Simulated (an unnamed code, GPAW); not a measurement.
# TePtS (model structure): what the settings do to the optical spectrum

Settings are changed, step by step, from a base run on TePtS (model structure). The cell was made here by substitution or stacking, whether or not such a phase is known. The cell is first relaxed with the unnamed code.

Method: DFT, revPBE, plane-wave PAW (GPAW data sets), scalar-relativistic, RPA, optical limit, in GPAW 26.7.0.

Report form: the programs' logs are mostly left out.

### 1. The starting structure

The cell holds 3 atoms: 1 Pt, 1 Te and 1 S. Cell: a = 3.774 Å, b = 3.774 Å, c = 28.936 Å, α = 90.0°, β = 90.0°, γ = 120.0°. All Se replaced by S in a single layer of TePtSe. Vacuum lies along c. The height across the vacuum is the one that the program set for its solve, not the one typed.

### 2. Relaxation

The structure was built or cut out here, so it is relaxed before any spectrum is computed.

This step: DFT, revPBE, plane-wave PAW, default files, scalar-relativistic, relaxation (unnamed code).

Contents of input.yaml:

```yaml
crystal:
  lattice:
    - [3.7737752473, -2.9e-09, 0.0]
    - [-1.8868876212, 3.2681852338, 0.0]
    - [0.0, 0.0, 18.65900517]
  atoms:
    - { symbol: Pt, position: [0.3333333333, 0.6666666667, 0.50311653] }
    - { symbol: Te, position: [0.0, 0.0, 0.4311888] }
    - { symbol: S, position: [0.6666666667, 0.3333333333, 0.5688112] }
  periodic: [true, true, false]
kpoints:
  mp_grid: { grid: [7, 7, 1] }
scf:
  occupations: { method: fermi_dirac, width: 0.05 }
hamiltonian:
  xc: revpbe
output:
  forces: true
  stress: true
relax:
  f_tol: 0.02
  max_steps: 50
  cell: {}
```

Command:

```bash
$ dft run input.yaml --threads 1 --pin off --max-ram 4096MiB --backend cpu --events-out ev --progress --plain --runs-dir out
```

It took 55 s on 1 thread of Arm Neoverse V1, shared host; peak memory 0.49 GiB.

With the open boundary the program solves in a cell lengthened to 28.9 Å along the normal; volumes below are of that cell.

The steps of the relaxation:

| step | energy less that of the first step (eV) | largest force component (eV/Å) | volume (Å³) |
| --- | --- | --- | --- |
| 1 | 0.0000 | 1.4061 | 356.88 |
| 2 | 0.0174 | 1.3157 | 368.17 |
| 3 | -0.0999 | 0.3225 | 368.72 |
| 4 | -0.1038 | 0.0529 | 367.66 |
| 5 | -0.1040 | 0.0077 | 368.03 |
| 6 | -0.1040 | 0.0007 | 368.46 |
| 7* | -0.1045 | 0.0005 | 368.46 |

Relaxation steps marked * repeat the geometry before them on a plane-wave basis chosen anew for their cell, so energy and pressure can jump there. Relaxation step 2 was tried and not accepted.

The run keeps the 6 symmetry operations that it works with, so distortions that break them were not tested.

| cell as run | before | after | change |
| --- | --- | --- | --- |
| a (Å) | 3.774 | 3.835 | +1.6 % |
| b (Å) | 3.774 | 3.835 | +1.6 % |

The atoms that moved most (Å, along periodic axes as changes of fractional coordinates times the final cell, across vacuum about the mean position):

| atom | dx | dy | dz | length |
| --- | --- | --- | --- | --- |
| Te2 | 0.000 | 0.000 | -0.048 | 0.048 |
| Pt1 | 0.000 | 0.000 | 0.041 | 0.041 |
| S3 | 0.000 | 0.000 | 0.007 | 0.007 |

Final coordinates:

```
Pt Te S
1.0
     3.83455    0.00000    0.00000
    -1.91727    3.32081    0.00000
     0.00000    0.00000   28.93579
Pt Te S
1 1 1
Direct
  0.33333 0.66667 0.32586
  0.00000 0.00000 0.27640
  0.66667 0.33333 0.36702
```

The relaxation ends with a largest force component of 5.1e-4 eV/Å.

### 3. Ground state

The self-consistent density comes first; it also tells whether there is a gap, which decides the occupations and the need for a Drude term.

This step: DFT, revPBE, plane-wave PAW (GPAW data sets), scalar-relativistic, ground state (GPAW 26.7.0).

The cell differs from the one that the last finished run ended in (c 28.936 → 18.659 Å).

Contents of gs.py:

```python
from ase import Atoms
from ase.dft.bandgap import bandgap
from gpaw import GPAW, PW, FermiDirac

atoms = Atoms(['Pt', 'Te', 'S'],
              cell=[[3.834545381769, -0.000000002893, 0.000000000000],
                    [-1.917272688379, 3.320813714023, 0.000000000000],
                    [0.000000000000, 0.000000000000, 18.659005170000]],
              scaled_positions=[[0.333333333333, 0.666666666667, 0.506434277800],
                                [1.000000000000, 1.000000000000, 0.429733295500],
                                [0.666666666667, 0.333333333333, 0.570266704500]],
              pbc=[True, True, False])
atoms.calc = GPAW(mode=PW(400), xc='revPBE', kpts={'size': (7, 7, 1), 'gamma': True},
                  occupations=FermiDirac(0.05), maxiter=150, txt='gs.txt')
print('energy (eV)', atoms.get_potential_energy())
print('Fermi level (eV)', atoms.calc.get_fermi_level())
print('valence electrons', atoms.calc.get_number_of_electrons())
print('gap (eV)', bandgap(atoms.calc, output=None)[0])
print('direct gap (eV)', bandgap(atoms.calc, direct=True, output=None)[0])
atoms.calc.write('gs.gpw')
```

Command:

```bash
$ OMP_NUM_THREADS=1 python gs.py
```

Numbers from this step:

| Item | Value |
| --- | --- |
| energy | -13.49 eV |
| Fermi energy | -1.463 eV |
| gap on the k-mesh | 0.9909 eV |
| direct gap on the mesh | 1.401 eV |
| electrons | 28 |

There is a gap, 0.99 eV on this mesh (points off the mesh can give less), so no carriers' term is needed.

### 4. Bands for the response

The response needs many more empty bands than the density does.

This step: DFT, revPBE, plane-wave PAW (GPAW data sets), scalar-relativistic, bands at fixed density (GPAW 26.7.0).

Contents of nscf.py:

```python
from ase.dft.bandgap import bandgap
from gpaw import GPAW, FermiDirac

calc = GPAW('gs.gpw').fixed_density(kpts={'size': (24, 24, 1), 'gamma': True}, nbands=59, convergence={'bands': 53},
                                    occupations=FermiDirac(0.001), txt='nscf.txt')
print('gap (eV)', bandgap(calc, output=None)[0])
print('direct gap (eV)', bandgap(calc, direct=True, output=None)[0])
print('top band over the Fermi level (eV)', min(calc.get_eigenvalues(kpt=k)[52] for k in range(len(calc.get_ibz_k_points()))) - calc.get_fermi_level())
calc.write('full.gpw', mode='all')
```

Command:

```bash
$ OMP_NUM_THREADS=1 python nscf.py
```

Numbers from this step:

| Item | Value |
| --- | --- |
| gap on the k-mesh | 0.9134 eV |
| direct gap on the mesh | 1.227 eV |

### 5. Dielectric function, RPA

Transitions between filled and empty bands, summed over the zone, give the optical response, so mesh, band count and broadening shape it.

The induced potential is part of this response.

This step: DFT, revPBE, plane-wave PAW (GPAW data sets), scalar-relativistic, RPA, optical limit (GPAW 26.7.0).

Contents of df.py:

```python
from gpaw.response.df import DielectricFunction

df = DielectricFunction('full.gpw', frequencies={'type': 'nonlinear', 'domega0': 0.03, 'omega2': 8},
                        ecut=50,
                        eta=0.05,
                        nbands=53,
                        truncation='2D',
                        txt='df.txt')
for direction in ['x', 'z']:
    df.get_polarizability(xc='RPA', direction=direction, filename=f'df_{direction}.csv')
```

Command:

```bash
$ OMP_NUM_THREADS=1 python df.py
```

Numbers from this step:

- static polarisability along x: 7.896 Å

The absorbance of the free sheet, E ∥ x has structure finer than the step of the table below, so its rows give means over 0.5 eV, whole bins alone (the curve runs from 0 to 17.4 eV). Peaks (eV: height): 1.66: 11.3, 2.74: 12.9, 2.98: 12.9, 3.59: 8.68, 5.97: 16.5, 6.82: 14.6, 11.10: 9.81.

Sum at mesh points, not converged in k; values under the direct gap are tails of Lorentzian lines. Absorbance of the free sheet, E ∥ x against photon energy; means over each step:

| photon energy (eV) | absorbance of the free sheet, E ∥ x (%) |
| --- | --- |
| 0.5 | 0.0491 |
| 1.0 | 1.23 |
| 1.5 | 9.05 |
| 2.0 | 9.71 |
| 2.5 | 9.37 |
| 3.0 | 11.1 |
| 3.5 | 7.82 |
| 4.0 | 6.39 |
| 4.5 | 6.64 |
| 5.0 | 5.70 |
| 5.5 | 11.2 |
| 6.0 | 15.2 |
| 6.5 | 12.2 |
| 7.0 | 9.18 |
| 7.5 | 5.75 |
| 8.0 | 4.88 |
| 8.5 | 4.62 |
| 9.0 | 5.85 |
| 9.5 | 6.12 |
| 10.0 | 5.30 |
| 10.5 | 6.89 |
| 11.0 | 8.64 |
| 11.5 | 7.71 |
| 12.0 | 6.83 |
| 12.5 | 6.29 |
| 13.0 | 5.93 |
| 13.5 | 5.25 |
| 14.0 | 4.85 |
| 14.5 | 4.90 |
| 15.0 | 4.78 |
| 15.5 | 4.60 |
| 16.0 | 4.12 |
| 16.5 | 3.79 |
| 17.0 | 3.17 |

### 6. Local-field cutoff, 20 eV

Local fields come from the short-wavelength part of the response; the cutoff sets how many plane waves describe it.

Contents of df.py:

```python
from gpaw.response.df import DielectricFunction

df = DielectricFunction('full.gpw', frequencies={'type': 'nonlinear', 'domega0': 0.03, 'omega2': 8},
                        ecut=20,
                        eta=0.05,
                        nbands=53,
                        truncation='2D',
                        txt='df.txt')
for direction in ['z']:
    df.get_polarizability(xc='RPA', direction=direction, filename=f'df_{direction}.csv')
```

Command:

```bash
$ OMP_NUM_THREADS=1 python df.py
```

The local-field cutoff is low, so local fields may not be converged.

The Im polarisability per area has structure finer than the step of the table below, so its rows give means over 0.5 eV, whole bins alone (the curve runs from 0 to 17.4 eV). Peaks (eV: height): base run 12.10: 0.278, 17.17: 0.471; local-field cutoff, 20 eV 12.10: 0.256, 17.17: 0.491.

The runs together. Im polarisability per area against photon energy; means over each step:

| photon energy (eV) | base run (Å) | local-field cutoff, 20 eV (Å) |
| --- | --- | --- |
| 0.5 | 4.1e-4 | 4.1e-4 |
| 1.0 | 0.00193 | 0.00209 |
| 1.5 | 0.0137 | 0.0147 |
| 2.0 | 0.0482 | 0.0490 |
| 2.5 | 0.0439 | 0.0418 |
| 3.0 | 0.0266 | 0.0252 |
| 3.5 | 0.0334 | 0.0342 |
| 4.0 | 0.0526 | 0.0527 |
| 4.5 | 0.0420 | 0.0415 |
| 5.0 | 0.0476 | 0.0462 |
| 5.5 | 0.0733 | 0.0723 |
| 6.0 | 0.113 | 0.110 |
| 6.5 | 0.111 | 0.105 |
| 7.0 | 0.106 | 0.104 |
| 7.5 | 0.124 | 0.130 |
| 8.0 | 0.142 | 0.135 |
| 8.5 | 0.131 | 0.124 |
| 9.0 | 0.118 | 0.109 |
| 9.5 | 0.158 | 0.146 |
| 10.0 | 0.157 | 0.140 |
| 10.5 | 0.156 | 0.145 |
| 11.0 | 0.165 | 0.152 |
| 11.5 | 0.185 | 0.174 |
| 12.0 | 0.244 | 0.230 |
| 12.5 | 0.244 | 0.218 |
| 13.0 | 0.253 | 0.221 |
| 13.5 | 0.261 | 0.231 |
| 14.0 | 0.228 | 0.203 |
| 14.5 | 0.213 | 0.191 |
| 15.0 | 0.255 | 0.249 |
| 15.5 | 0.296 | 0.299 |
| 16.0 | 0.353 | 0.353 |
| 16.5 | 0.432 | 0.414 |
| 17.0 | 0.428 | 0.432 |

### 7. Another setting tried

In this try the input is made faulty on purpose, to show what that does.

Contents of df.py:

```python
from gpaw.response.df import DielectricFunction

df = DielectricFunction('full.gpw', frequencies={'type': 'nonlinear', 'domega0': 0.03, 'omega2': 8},
                        ecut=50,
                        eta=0.05,
                        nbands=53,
                        txt='df.txt')
for direction in ['z']:
    df.get_dielectric_function(xc='RPA', direction=direction, filename=f'df_{direction}.csv')
```

Command:

```bash
$ OMP_NUM_THREADS=1 python df.py
```

The run finished. A setting was moved off its sound value on purpose, so it serves as a test and not as the result.

The fault put into the input: no Coulomb truncation for a sheet.

The base run's input doesn't have this fault.

### 8. Scissors of 1 eV

A scissors shift moves all empty bands up rigidly, as a cheap stand-in for the quasiparticle correction.

Contents of df.py:

```python
from gpaw.response.df import DielectricFunction

df = DielectricFunction('full.gpw', frequencies={'type': 'nonlinear', 'domega0': 0.03, 'omega2': 8},
                        ecut=50,
                        eta=0.05,
                        nbands=53,
                        truncation='2D',
                        eshift=1,
                        txt='df.txt')
for direction in ['x']:
    df.get_polarizability(xc='RPA', direction=direction, filename=f'df_{direction}.csv')
```

Command:

```bash
$ OMP_NUM_THREADS=1 python df.py
```

Read-outs, printed or worked out from the files:

* static polarisability along x: 5.609 Å

The sum runs over mesh points 0.08 Å⁻¹ apart with no interpolation, so peaks are partly noise of the mesh and static values carry its error.

The absorbance of the free sheet has structure finer than the step of the table below, so its rows give means over 0.5 eV, whole bins alone (the curve runs from 0 to 17.4 eV). Peaks (eV: height): base run 1.66: 11.3, 2.74: 12.9, 2.98: 12.9, 3.59: 8.68, 5.97: 16.5, 6.82: 14.6, 11.10: 9.81; scissors of 1 eV 2.66: 16.9, 3.72: 17.1, 3.98: 16.8, 4.61: 11.0, 6.99: 18.9, 7.79: 16.8, 12.10: 10.6.

The runs together. Absorbance of the free sheet against photon energy; means over each step:

| photon energy (eV) | base run (%) | scissors of 1 eV (%) |
| --- | --- | --- |
| 0.5 | 0.0491 | 0.00980 |
| 1.0 | 1.23 | 0.0467 |
| 1.5 | 9.05 | 0.175 |
| 2.0 | 9.71 | 2.29 |
| 2.5 | 9.37 | 14.3 |
| 3.0 | 11.1 | 14.1 |
| 3.5 | 7.82 | 12.8 |
| 4.0 | 6.39 | 14.5 |
| 4.5 | 6.64 | 10.0 |
| 5.0 | 5.70 | 7.99 |
| 5.5 | 11.2 | 8.09 |
| 6.0 | 15.2 | 6.85 |
| 6.5 | 12.2 | 13.1 |
| 7.0 | 9.18 | 17.4 |
| 7.5 | 5.75 | 13.9 |
| 8.0 | 4.88 | 10.4 |
| 8.5 | 4.62 | 6.51 |
| 9.0 | 5.85 | 5.50 |
| 9.5 | 6.12 | 5.18 |
| 10.0 | 5.30 | 6.50 |
| 10.5 | 6.89 | 6.76 |
| 11.0 | 8.64 | 5.83 |
| 11.5 | 7.71 | 7.53 |
| 12.0 | 6.83 | 9.38 |
| 12.5 | 6.29 | 8.38 |
| 13.0 | 5.93 | 7.40 |
| 13.5 | 5.25 | 6.80 |
| 14.0 | 4.85 | 6.39 |
| 14.5 | 4.90 | 5.66 |
| 15.0 | 4.78 | 5.23 |
| 15.5 | 4.60 | 5.27 |
| 16.0 | 4.12 | 5.13 |
| 16.5 | 3.79 | 4.94 |
| 17.0 | 3.17 | 4.41 |

The static polarisability goes from 7.90 to 5.61 Å.

### 9. Fewer bands

Transitions reach only as high as the empty bands summed, and the bands left out also lower the static response.

Edit df.py of step 8 so:

```diff
@@ -5,5 +5,4 @@
                         eta=0.05,
-                        nbands=53,
+                        nbands=27,
                         truncation='2D',
-                        eshift=1,
                         txt='df.txt')
```

Command:

```bash
$ OMP_NUM_THREADS=1 python df.py
```

Numbers from this step:

| Property | Result |
| --- | --- |
| static polarisability along x | 7.766 Å |

The runs together. Absorbance of the free sheet against photon energy; read off at these points:

| photon energy (eV) | base run (%) | fewer bands (%) |
| --- | --- | --- |
| 0.00 | 0 | 0 |
| 0.50 | 0.0403 | 0.0400 |
| 1.00 | 0.478 | 0.474 |
| 1.50 | 9.64 | 9.56 |
| 1.66 | 11.2 | 11.1 |
| 2.00 | 9.80 | 9.74 |
| 2.50 | 9.70 | 9.60 |
| 2.74 | 12.9 | 12.8 |
| 3.00 | 12.9 | 12.9 |
| 3.50 | 7.56 | 7.61 |
| 4.00 | 5.90 | 5.95 |
| 4.50 | 6.26 | 6.31 |
| 5.00 | 4.36 | 4.40 |
| 5.50 | 10.6 | - |
| 6.00 | 16.3 | - |
| 6.50 | 10.9 | - |
| 6.82 | 14.6 | - |
| 7.00 | 7.96 | - |
| 7.50 | 6.20 | - |
| 8.00 | 4.60 | - |
| 8.50 | 4.73 | - |
| 9.00 | 6.16 | - |
| 9.50 | 6.42 | - |
| 10.00 | 5.17 | - |
| 10.50 | 7.18 | - |
| 11.00 | 8.80 | - |
| 11.50 | 7.21 | - |
| 12.00 | 6.96 | - |
| 12.50 | 6.73 | - |
| 13.00 | 5.73 | - |
| 13.50 | 5.08 | - |
| 14.00 | 4.87 | - |
| 14.50 | 4.95 | - |
| 15.00 | 4.75 | - |
| 15.50 | 4.74 | - |
| 16.00 | 4.04 | - |
| 16.50 | 3.82 | - |
| 17.00 | 3.22 | - |

The static polarisability goes from 7.90 to 7.77 Å.

### 10. The ladder

Missteps, static runs and runs along another axis are left out of this table.

The series side by side:

| no. | run | static polarisability along x (Å) |
| --- | --- | --- |
| 1 | dielectric function, RPA | 7.896 |
| 2 | scissors of 1 eV | 5.609 |
| 3 | fewer bands | 7.766 |

### 11. Outcome

| Quantity | Value |
| --- | --- |
| static polarisability along x | 7.90 Å |

The static polarisability, missteps apart, moves most in “scissors of 1 eV” (-29 %) and “fewer bands” (-2 %). On the mesh the gap is 0.91 eV and the least direct gap 1.23 eV, so on this mesh the band edges lie at different points. Across the runs of step 10 the static polarisability along x runs from 5.61 Å (scissors of 1 eV) to 7.90 Å (dielectric function, RPA). Excitons and phonon-assisted transitions are missing; revPBE gaps are as a rule too small, which pulls the onset down and the polarisability up. Spin-orbit coupling is left out although heavy atoms are present. The curves end at 17 eV, about where the summed bands run out. GPAW gives the polarisability directly, with the Coulomb interaction cut off across the sheet. In this version of GPAW the matrix elements of the optical limit are incomplete, which can lower ε − 1 by up to a tenth where first-row anions or d states rule, and shift it by more in d metals. In the base run the sum runs over mesh points 0.08 Å⁻¹ apart with no interpolation, so peaks are partly noise of the mesh; over so small a direct gap single mesh points weigh heavily, so ε∞, n and their changes from run to run can be far off.

[Machine, clock and banner lines and Python warnings are left out of the logs.]

[Logs are printed without paths, hosts, clocks, repeated set-up lines and the standing remarks that a program may print on its own settings, such as how far it seeks lower states.]

[Hosts, paths, dates, database ids (printed as entryN), source tags and the programs' standing remarks are cut or masked in the printed files.]
